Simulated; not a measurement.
## Magnetic state of Cu2O (Cuprite) from several starts

Aim: find out whether Cu2O (Cuprite) carries moments, and which collinear order costs least.

Method: PBE with U = 6 eV on Cu d; plane-wave spin-polarised DFT, collinear, PAW, self-consistent single point; PAW set soft_1.

The database entry behind the starting cell differs from later determinations by our own check (0.1 to 0.3 % short, probably kX units), so it need not match the best structure at ambient conditions.

## 1. Starting point

Symmetry: Pn-3m, No. 224, cubic system. Conventional cell: a = 4.260 Å, b = 4.260 Å, c = 4.260 Å, α = 90.00°, β = 90.00°, γ = 90.00°. Nearest to Cu lie 2 O at 1.84 Å. O has 4 Cu at 1.84 Å nearest. Farther neighbours and most contacts between anions are not listed.

## 2. Run 1 (ferro ++++)

The first start has every moment pointing the same way.

input.yaml reads:

```yaml
crystal:
  lattice:
    - [4.26, 0.0, 0.0]
    - [0.0, 4.26, 0.0]
    - [0.0, 0.0, 4.26]
  atoms:
    - { symbol: Cu, position: [0.25, 0.25, 0.25], spin: 1.0 }
    - { symbol: Cu, position: [0.25, 0.75, 0.75], spin: 1.0 }
    - { symbol: Cu, position: [0.75, 0.75, 0.25], spin: 1.0 }
    - { symbol: Cu, position: [0.75, 0.25, 0.75], spin: 1.0 }
    - { symbol: O, position: [0.0, 0.0, 0.0] }
    - { symbol: O, position: [0.5, 0.5, 0.5] }
magnetization:
  spin_polarized: true
kpoints:
  mp_grid: { grid: [6, 6, 6] }
hamiltonian:
  xc: pbe
  hubbard:
    sites: [{ species: Cu, l: d, u_eff: 6.0 }]
    projectors: ortho-atomic
  pseudopotentials: { kind: paw, paw: { folder: soft_1 } }
scf:
  occupations: { method: fermi_dirac, width: 0.05 }
checkpoint:
  write: ground.run
  compress: false
  write_wavefunctions: false
  write_every: 100000
```

The run is started by

```sh
dft run input.yaml --threads 4 --pin off --max-ram 15360MiB --backend cpu --events-out ev --progress --plain --runs-dir out
```

Numbers of over 12 decimals in the logs are rounded to 6 here.

Output:

```text
Engine: dft, aarch64-unknown-linux-gnu
Pseudopotentials: kind: paw
Pseudopotential: Cu, paw, valence charge 19, recommended cutoff 420 eV (normal), soft_1/Cu.paw
Pseudopotential: O, paw, valence charge 6, recommended cutoff 420 eV (normal), soft_1/O.paw
Functional definition: PBE
  parameter kappa = 0.804
  parameter beta = 0.066725
  exchange = pbe_x(kappa = kappa, mu = beta*pi^2/3)
  correlation = pbe_c(beta = beta)
Crystal: 6 atoms, lattice volume = 77.309 Å³
Basis set: ecut = 420 eV, 1503 PW (Γ)
Bands: 56, of which v1, the nominal top of the filled ones, is band 44 counted from 1 (43 counted from 0)
Symmetry: 48 space group operations
Space group: Pn-3m (ITA 224), of the structure as read, at distance tolerance 4.3e-5 Å
Magnetic group: BNS 224.110 (UNI 1612), of the structure as read, at distance tolerance 4.3e-5 Å
k-points: 20 of 216
Non-local potential: Cu, projectors of the file, l = 0: 3, l = 1: 2, l = 2: 3, l = 3: 1
Non-local potential: O, projectors of the file, l = 0: 2, l = 1: 2, l = 2: 1
PAW form: soft (Blöchl's): semilocal exchange-correlation on the pseudo side does not see the compensation charge
PAW one-centre angular grid: Cu, 590 points (default); XC on 64 Gauss nodes
PAW one-centre angular grid: O, 110 points (default); XC on 64 Gauss nodes
Initial density: superposition of atomic densities (chi_scale 0.1, normalization cell, long waves kept (reshape's long-wave potential 0.00 eV rms))
Starting moments: Σ|m| = 4 μB on 4 of 6 sites
Initial wavefunctions: pseudopotential atomic-orbital guess
Functional: x = pbe(κ = 0.804, μ = 0.219515), c = pbe(β = 0.066725)
iter 1 solved again at ethr=2.17e-3 eV; its pass at ethr=3.10e-3 eV (dr2=1.91e0 eV) is discarded
SCF iter   1: F=—  HF=-27628.832721 eV  |F-HF|=—  |Δ(HF+E_count)|=         —  Δρ=1.19e-1 (↑1.05e-1 ↓1.19e-1)  dr2=1.92e0  dr2_m=8.30e0  M=0.009 μB ∫|m|=0.618 μB  β_m=0.30  ethr=2.17e-3  ⟨swp⟩=1.1  Hψ=9947  notcnv=0
preconditioner: auto → Resta (q_TF=auto, 2.788 Å⁻¹)  ε∞=6.7  [insulator: Δε(μ)=0.373 eV  Ē_g=13.246 eV  σ=0.050 eV  W_gap=0.85  n_scr=26 (ndim 8)  ℏωp=31.6 eV  f_vac=0.004  D(μ)=0.09/eV (n_scr^D=0)  ε∞_Penn≈6.7]
spin=Collinear: Resta preconditioning applied to the charge; magnetization (m = ρ↑ − ρ↓) channel mixes plain (no charge-response kernel on spin).
SCF iter   2: F=—  HF=-27629.204471 eV  |F-HF|=—  |Δ(HF+E_count)|=   3.72e-1  Δρ=8.35e-2 (↑8.35e-2 ↓7.53e-2)  dr2=2.77e-1  dr2_m=4.30e0  M=0.004 μB ∫|m|=0.515 μB  β_m=0.30  ethr=2.17e-3  ⟨swp⟩=2.0  Hψ=3203  notcnv=0  defer=4
SCF iter   3: F=—  HF=-27629.627546 eV  |F-HF|=—  |Δ(HF+E_count)|=   4.23e-1  Δρ=6.11e-2 (↑6.11e-2 ↓5.35e-2)  dr2=7.28e-2  dr2_m=2.27e0  M=0.001 μB ∫|m|=0.410 μB  β_m=0.30  ethr=3.15e-4  ⟨swp⟩=2.7  Hψ=3855  notcnv=0  defer=192
SCF iter   4: F=—  HF=-27629.887557 eV  |F-HF|=—  |Δ(HF+E_count)|=   2.60e-1  Δρ=4.44e-2 (↑4.44e-2 ↓3.83e-2)  dr2=2.50e-2  dr2_m=1.20e0  M=0.000 μB ∫|m|=0.328 μB  β_m=0.30  ethr=8.28e-5  ⟨swp⟩=2.0  Hψ=3221  notcnv=0  defer=195
SCF iter   5: F=—  HF=-27629.988601 eV  |F-HF|=—  |Δ(HF+E_count)|=   1.01e-1  Δρ=3.18e-2 (↑3.18e-2 ↓2.85e-2)  dr2=6.85e-3  dr2_m=6.43e-1  M=0.000 μB ∫|m|=0.262 μB  β_m=0.30  ethr=2.84e-5  ⟨swp⟩=2.0  Hψ=3393  notcnv=0  defer=195
SCF iter   6: F=—  HF=-27630.035541 eV  |F-HF|=—  |Δ(HF+E_count)|=   4.69e-2  Δρ=2.22e-2 (↑2.21e-2 ↓2.22e-2)  dr2=3.15e-4  dr2_m=3.47e-1  M=0.000 μB ∫|m|=0.207 μB  β_m=0.30  ethr=7.79e-6  ⟨swp⟩=2.0  Hψ=3082  notcnv=0  defer=197
SCF iter   7: F=—  HF=-27630.062234 eV  |F-HF|=—  |Δ(HF+E_count)|=   2.67e-2  Δρ=1.75e-2 (↑1.51e-2 ↓1.75e-2)  dr2=2.40e-3  dr2_m=1.89e-1  M=0.000 μB ∫|m|=0.164 μB  β_m=0.30  ethr=3.58e-7  ⟨swp⟩=2.0  Hψ=3746  notcnv=0  defer=201
Mixer restart at iter 7: flushing history
spin-set hold released at iteration 7 (site moments contracting): the magnetisation degrees of freedom join the quasi-Newton model from the next iteration; the mixer history was flushed
SCF iter   8: F=—  HF=-27630.076011 eV  |F-HF|=—  |Δ(HF+E_count)|=   1.38e-2  Δρ=1.29e-2 (↑1.12e-2 ↓1.29e-2)  dr2=1.14e-3  dr2_m=1.03e-1  M=0.000 μB ∫|m|=0.131 μB  β_m=0.65  ethr=3.58e-7  ⟨swp⟩=2.4  Hψ=3844  notcnv=0  defer=202
SCF iter   9: F=—  HF=-27630.092770 eV  |F-HF|=—  |Δ(HF+E_count)|=   1.68e-2  Δρ=5.08e-4 (↑3.85e-4 ↓5.08e-4)  dr2=3.81e-5  dr2_m=1.32e-4  M=0.000 μB ∫|m|=0.022 μB  β_m=0.82  ethr=3.58e-7  ⟨swp⟩=2.0  Hψ=3911  notcnv=0  defer=203
SCF iter  10: F=—  HF=-27630.093167 eV  |F-HF|=—  |Δ(HF+E_count)|=   3.97e-4  Δρ=8.09e-4 (↑8.09e-4 ↓4.08e-4)  dr2=5.91e-4  dr2_m=3.32e-5  M=0.000 μB ∫|m|=0.010 μB  β_m=0.75  ethr=4.33e-8  ⟨swp⟩=2.0  Hψ=3931  notcnv=0  defer=204
SCF iter  11: F=—  HF=-27630.093081 eV  |F-HF|=—  |Δ(HF+E_count)|=   8.64e-5  Δρ=3.02e-4 (↑8.93e-5 ↓3.02e-4)  dr2=5.03e-5  dr2_m=1.24e-5  M=0.000 μB ∫|m|=0.007 μB  β_m=0.77  ethr=4.33e-8  ⟨swp⟩=2.0  Hψ=3800  notcnv=0  defer=204
SCF iter  12: F=—  HF=-27630.093067 eV  |F-HF|=—  |Δ(HF+E_count)|=   1.33e-5  Δρ=1.02e-4 (↑4.84e-5 ↓1.02e-4)  dr2=7.91e-6  dr2_m=1.05e-6  M=0.000 μB ∫|m|=0.002 μB  β_m=0.74  ethr=4.33e-8  ⟨swp⟩=2.0  Hψ=3715  notcnv=0  defer=204
SCF iter  13: F=—  HF=-27630.093068 eV  |F-HF|=—  |Δ(HF+E_count)|=   5.44e-7  Δρ=3.97e-5 (↑1.37e-5 ↓3.97e-5)  dr2=8.20e-7  dr2_m=1.78e-7  M=0.000 μB ∫|m|=0.001 μB  β_m=0.87  ethr=8.99e-9  ⟨swp⟩=2.1  Hψ=3047  notcnv=0  defer=204
SCF iter  14: F=—  HF=-27630.093068 eV  |F-HF|=—  |Δ(HF+E_count)|=   4.43e-7  Δρ=1.64e-5 (↑1.26e-5 ↓1.64e-5)  dr2=2.85e-7  dr2_m=5.30e-8  M=0.000 μB ∫|m|=0.000 μB  β_m=0.93  ethr=9.32e-10  ⟨swp⟩=2.0  Hψ=3063  notcnv=0  defer=204
iter 15 did not close the SCF: its close was put off for a magnetic moment that had not settled (scf_convergence_deferred on its scf_iter line)
SCF iter  15: F=-27630.093068 eV  HF=-27630.093068 eV  |F-HF|=1.21e-9  |Δ(HF+E_count)|=   1.33e-8  Δρ=2.05e-6 (↑2.05e-6 ↓9.17e-7)  dr2=1.02e-9  dr2_m=1.15e-9  M=0.000 μB ∫|m|=0.000 μB  β_m=0.97  ethr=1.14e-10  ⟨swp⟩=2.8  Hψ=4297  notcnv=0
SCF iter  16: F=-27630.093068 eV  HF=-27630.093068 eV  |F-HF|=3.64e-12  |Δ(HF+E_count)|=   1.88e-9  Δρ=3.14e-7 (↑3.14e-7 ↓3.03e-7)  dr2=1.01e-10  dr2_m=2.76e-11  M=0.000 μB ∫|m|=0.000 μB  ethr=1.16e-12  ⟨swp⟩=1.0  Hψ=6165  notcnv=0
SCF 1 converged in 16 iterations: F = -27630.093068 eV  dr2 = 1.01e-10
  greatest PAW one-centre occupation: 1.000 electrons in one spin orbital (limit 2), on the Cu atom at site 3 (counted from 0), in its partial waves of l = 0
WARN: the starting moments were not kept: the SCF closed with an absolute magnetisation of 6.7e-6 μB, where they sum to 4 μB in size (4 sites). That is at most 0.1 of that sum. Measured as dr2_m measures the in/out step, that magnetisation stands 7.1e-12 eV from none, at or under the dr2_threshold of 1.0e-7 eV: it is no larger than a step whose dr2_m would equal this threshold. The system may hold no moment; this SCF [...]
SCF converged after 16 iterations
Magnetization: 0.0000 μB (44.0000 up, 44.0000 down)
Absolute magnetization: 0.0000 μB (∫|ρ↑−ρ↓|, with the PAW one-centre terms)
Spin contamination: 0.0000 ħ² per cell (⟨S²⟩ above its minimum at these occupations)
Per-site moments (μB) at R_I (Å): [(3.751385020942275e-7, 0.760912), (3.751385018923682e-7, 0.760912), (3.751385020634965e-7, 0.760912), (3.7513850188877105e-7, 0.760912), (8.709501732659566e-7, 0.760912), (8.709501733574531e-7, 0.760912)]
Free energy (F): -27630.093068 eV
Harris-Foulkes:  -27630.093068 eV  (|F-HF|=3.64e-12)
Internal energy: -27630.093065 eV  (E = F + TS)
E sigma→0 (E₀):  -27630.093067 eV
Entropy (-TS):   -0.000003 eV (-0.001 meV/atom)
Fermi energy:    10.189750 eV
--- Per-component energies (eV) ---
  E_band       = -1921.648830
  E_kinetic    = 1379.815510
  E_local      = -21632.261589  (includes V_loc(G=0)·N_el)
  E_nonlocal   = 3716.013006
  E_hartree    = 9183.473423
  E_xc         = -410.642121
  E_vxc        = -527.656333  (∫ρ·V_xc dr)
  E_hubbard    = 2.412805  (on-site DFT+U / exact-exchange correction)
  E_vhub       = -112.538549  (the Hubbard potential's part of the band-sum identity)
  E_paw        = -7618.651010  (= ΣΔE_a)
  E_vpaw       = -3111.974895  (= ΣTr[D̂ρ^β])
  E_aug_tail   = 0.006060  (compensation charges beyond the density's cutoff)
  E_ewald      = -12250.259150
  E_smearing   = -0.000003  (= −TS)
  E_closure    = 0.000000  (closes the sum)
  Σ components = -27630.093068   (vs F -27630.093068, Δ=0.00e0)
Occupation matrices written to <dir>
```

Elapsed: 4.7 s, on 4 threads of Arm Neoverse V2, shared host; peak memory 0.5 GiB.

Reading the cycles: dr2 is the Hartree energy of the density residual (eV), the measure of convergence; HF is the Harris–Foulkes estimate of the energy, which meets the free energy F at convergence.

The site moment vanishes on all atoms.

The run ends non-magnetic by the rule used here (no moment over 0.15 μB; the largest is 0.000).

## 3. Run 2 (antiferro ++−−)

Now an order with opposed moments, at the same cutoff and smearing.

input.yaml, as its differences from that of step 2:

```diff
@@ -8,4 +8,4 @@
     - { symbol: Cu, position: [0.25, 0.75, 0.75], spin: 1.0 }
-    - { symbol: Cu, position: [0.75, 0.75, 0.25], spin: 1.0 }
-    - { symbol: Cu, position: [0.75, 0.25, 0.75], spin: 1.0 }
+    - { symbol: Cu, position: [0.75, 0.75, 0.25], spin: -1.0 }
+    - { symbol: Cu, position: [0.75, 0.25, 0.75], spin: -1.0 }
     - { symbol: O, position: [0.0, 0.0, 0.0] }
```

Output:

```text
[...]
Crystal: 6 atoms, lattice volume = 77.309 Å³
Basis set: ecut = 420 eV, 1503 PW (Γ)
Bands: 56, of which v1, the nominal top of the filled ones, is band 44 counted from 1 (43 counted from 0)
Symmetry: 8 space group operations
[...]
k-points: 52 of 216
[...]
Starting moments: Σ|m| = 4 μB on 4 of 6 sites
Starting magnetic order: altermagnet, d-wave, planar spin-momentum locking; spin-degenerate planes through Γ normal to [0 0 1], [0 1 0] of the run's lattice
[...]
SCF iter  17: F=-27630.093068 eV  HF=-27630.093068 eV  |F-HF|=1.09e-10  |Δ(HF+E_count)|=  9.82e-10  Δρ=5.47e-7 (↑3.56e-7 ↓5.47e-7)  dr2=2.69e-10  dr2_m=4.50e-11  M=-0.000 μB ∫|m|=0.000 μB  ethr=1.04e-11  ⟨swp⟩=1.0  Hψ=13607  notcnv=0
SCF 1 converged in 17 iterations: F = -27630.093068 eV  dr2 = 2.69e-10
[...]
SCF converged after 17 iterations
Magnetization: -0.0000 μB (44.0000 up, 44.0000 down)
Absolute magnetization: 0.0000 μB (∫|ρ↑−ρ↓|, with the PAW one-centre terms)
[...]
Per-site moments (μB) at R_I (Å): [(1.4633374809903404e-6, 0.760912), (1.463337480937587e-6, 0.760912), (-1.470828175727435e-6, 0.760912), (-1.470828175705286e-6, 0.760912), (-4.3797241575518405e-9, 0.760912), (-4.379724229068707e-9, 0.760912)]
Free energy (F): -27630.093068 eV
[...]
Internal energy: -27630.093065 eV  (E = F + TS)
E sigma→0 (E₀):  -27630.093067 eV
Entropy (-TS):   -0.000003 eV (-0.001 meV/atom)
Fermi energy:    10.189747 eV
[...]
Occupation matrices written to <dir>
```

Elapsed: 10 s, on 4 threads; peak memory 0.68 GiB; 41 s of CPU time.

The site moment vanishes on all atoms.

The run ends non-magnetic by the rule used here (no moment over 0.15 μB; the largest is 0.000).

## 4. Start 3: antiferro q=(0,0,1/2) +−+−+−+−

Wavevectors q are in fractions of the reciprocal vectors of the first cell as typed.

The cell is doubled to 12 atoms to hold this order.

input.yaml, the sections that differ from step 3:

```yaml
crystal:
  lattice:
    - [4.26, 0.0, 0.0]
    - [0.0, 4.26, 0.0]
    - [0.0, 0.0, 8.52]
  atoms:
    - { symbol: Cu, position: [0.25, 0.25, 0.125], spin: 1.0 }
    - { symbol: Cu, position: [0.25, 0.25, 0.625], spin: -1.0 }
    - { symbol: Cu, position: [0.25, 0.75, 0.375], spin: 1.0 }
    - { symbol: Cu, position: [0.25, 0.75, 0.875], spin: -1.0 }
    - { symbol: Cu, position: [0.75, 0.75, 0.125], spin: 1.0 }
    - { symbol: Cu, position: [0.75, 0.75, 0.625], spin: -1.0 }
    - { symbol: Cu, position: [0.75, 0.25, 0.375], spin: 1.0 }
    - { symbol: Cu, position: [0.75, 0.25, 0.875], spin: -1.0 }
    - { symbol: O, position: [0.0, 0.0, 0.0] }
    - { symbol: O, position: [0.0, 0.0, 0.5] }
    - { symbol: O, position: [0.5, 0.5, 0.25] }
    - { symbol: O, position: [0.5, 0.5, 0.75] }
kpoints:
  mp_grid: { grid: [6, 6, 3] }
# magnetization, hamiltonian, scf, checkpoint: as in step 3
```

Output:

```text
[...]
Crystal: 12 atoms, lattice volume = 154.618 Å³
Basis set: ecut = 420 eV, 3013 PW (Γ)
Bands: 111, of which v1, the nominal top of the filled ones, is band 88 counted from 1 (87 counted from 0)
[... 1 set-up line as in the run before ...]
[...]
k-points: 20 of 108 (time reversal used)
[...]
Starting moments: Σ|m| = 8 μB on 8 of 12 sites
[...]
Free energy (F): -55260.186137 eV
[...]
Internal energy: -55260.186130 eV  (E = F + TS)
E sigma→0 (E₀):  -55260.186133 eV
Entropy (-TS):   -0.000007 eV (-0.001 meV/atom)
Fermi energy:    10.189748 eV
[...]
Occupation matrices written to <dir>
[key lines of the parts left out:]
SCF converged after 16 iterations
Magnetization: 0.0000 μB (88.0000 up, 88.0000 down)
```

Elapsed: 17 s, on 4 threads; peak memory 0.94 GiB.

The site moment vanishes on all atoms.

The run ends non-magnetic by the rule used here (no moment over 0.15 μB; the largest is 0.000).

## 5. Run 4 (antiferro q=(0,0,1/2) +−+−+−−+)

The density is converged from the given moments; the state reached depends on that start.

The cell is doubled to 12 atoms to hold this order.

input.yaml, as its differences from that of step 4:

```diff
@@ -12,4 +12,4 @@
     - { symbol: Cu, position: [0.75, 0.75, 0.625], spin: -1.0 }
-    - { symbol: Cu, position: [0.75, 0.25, 0.375], spin: 1.0 }
-    - { symbol: Cu, position: [0.75, 0.25, 0.875], spin: -1.0 }
+    - { symbol: Cu, position: [0.75, 0.25, 0.375], spin: -1.0 }
+    - { symbol: Cu, position: [0.75, 0.25, 0.875], spin: 1.0 }
     - { symbol: O, position: [0.0, 0.0, 0.0] }
```

Output:

```text
[...]
Crystal: 12 atoms, lattice volume = 154.618 Å³
Basis set: ecut = 420 eV, 3013 PW (Γ)
Bands: 111, of which v1, the nominal top of the filled ones, is band 88 counted from 1 (87 counted from 0)
Symmetry: 4 space group operations
[...]
k-points: 26 of 108 (time reversal used)
[...]
Starting moments: Σ|m| = 8 μB on 8 of 12 sites
[...]
Free energy (F): -55260.186137 eV
[...]
Internal energy: -55260.186130 eV  (E = F + TS)
E sigma→0 (E₀):  -55260.186133 eV
Entropy (-TS):   -0.000007 eV (-0.001 meV/atom)
Fermi energy:    10.189749 eV
[...]
Occupation matrices written to <dir>
[key lines of the parts left out:]
SCF converged after 17 iterations
Magnetization: 0.0000 μB (88.0000 up, 88.0000 down)
```

The job ended after 22 s (4 threads; peak memory 1.1 GiB; 87 s of CPU time).

The run ends non-magnetic by the rule used here (no moment over 0.15 μB; the largest is 0.000).

## 6. What came out

| Quantity | Value |
| --- | --- |
| lowest state found | non-magnetic |
| starts that kept a moment | 0 of 4 |

In words: None of the 4 starts keeps a moment, so these runs find no magnetism at this level; orders in larger cells may still exist. The runs' energies spread over under 0.001 meV an atom.

What this leaves open: Only 1 distinct end states were reached, which is no proof of the ground state: further patterns and wavevectors are not in the ranking. The cell is a database entry; whether it is the phase that this substance takes at low temperature was not checked, so the results belong to this structure alone.

[Logs and program files are shortened in this print: banners, set-up blocks, solver, clock and traceback lines can be left out without a mark of their own.]

[Logs are printed without paths, hosts, clocks, repeated set-up lines and the standing remarks that a program may print on its own settings, such as how far it seeks lower states.]

[Hosts, paths, dates, database ids (printed as entryN), source tags and the programs' standing remarks are cut or masked in the printed files.]

[Where a cell is said to come from a database of computed structures, the database is the Materials Project.]
